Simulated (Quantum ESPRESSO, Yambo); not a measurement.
Related calculations, starting from TePb (Fm-3m).

```
Te Pb
1.0
     0.00000    3.23100    3.23100
     3.23100    0.00000    3.23100
     3.23100    3.23100    0.00000
Te Pb
1 1
Cartesian
  3.2310 3.2310 3.2310
  0.0000 0.0000 0.0000
```

The cell and positions come from the Crystallography Open Database and are kept as given unless a step says otherwise. Spin-orbit coupling is left out unless a run names it.

G0W0 on PBE (4×4×4 mesh, Godby-Needs plasmon pole) with the bands raised and the other setting held. Program: Yambo 5.3.0.

| run | 1000 / bands | G0W0 gap (eV) |
| --- | --- | --- |
| 304 bands, screening to 149.7 eV | 3.289 | 0.931 |
| 224 bands, screening to 149.7 eV | 4.464 | 0.916 |
| 94 bands, screening to 149.7 eV | 10.64 | 0.841 |
| 58 bands, screening to 149.7 eV | 17.24 | 0.793 |
| 39 bands, screening to 149.7 eV | 25.64 | 0.712 |

**Question.** Fit the values against 1000 / bands by a straight line and predict the withheld run, 153 bands, screening to 149.7 eV (1000 / bands = 6.536). How good is the prediction?

Least squares: the means are x = 12.25 and y = 0.839 eV; Σ(x − x̄)(y − ȳ) = -3.354 and Σ(x − x̄)² = 347.7, so the slope is -0.009644.

G0W0: 0.957 −0.00964 x eV, with an r.m.s. residual of 0.007 eV. It predicts 0.894 eV; the run gave 0.889 eV, a miss of −0.005 eV, 2 % of the range of the series. The prediction is good.

An intercept here is a limit in this one setting alone. Bands and cutoff are coupled, so one setting never gives the basis limit.

Limits: not at the basis limit; model gap, bands may invert with spin-orbit coupling; no spin-orbit coupling; coarse k mesh.

Wall times in the study that this comes from, which may hold more runs than are used here (PBE, TePb, 2 atoms, cutoff 88 Ry), all on 4 MPI ranks of Arm Neoverse V1, shared host:

| program | run | k-mesh | bands | wall time |
| --- | --- | --- | --- | --- |
| Quantum ESPRESSO's pw.x | SCF | 6×6×6 | – | 18 s |
| Quantum ESPRESSO's pw.x | states at fixed density | 4×4×4 | 304 | 64 s |

Each time is that of one step. Some steps read the files of earlier runs, which need not all be listed here.

[Paths, hosts, dates, memory and timing lines, banners, echoed tables and standing remarks are left out of the program output.]

[Logs are printed without paths, hosts, clocks, repeated set-up lines and the standing remarks that a program may print on its own settings, such as how far it seeks lower states.]

[Runs of the session that timed out or met a known fault of the program may be left out.]

[Hosts, paths, dates, database ids (printed as entryN), source tags and the programs' standing remarks are cut or masked in the printed files.]

[This study's Quantum ESPRESSO runs used version 7.5.]
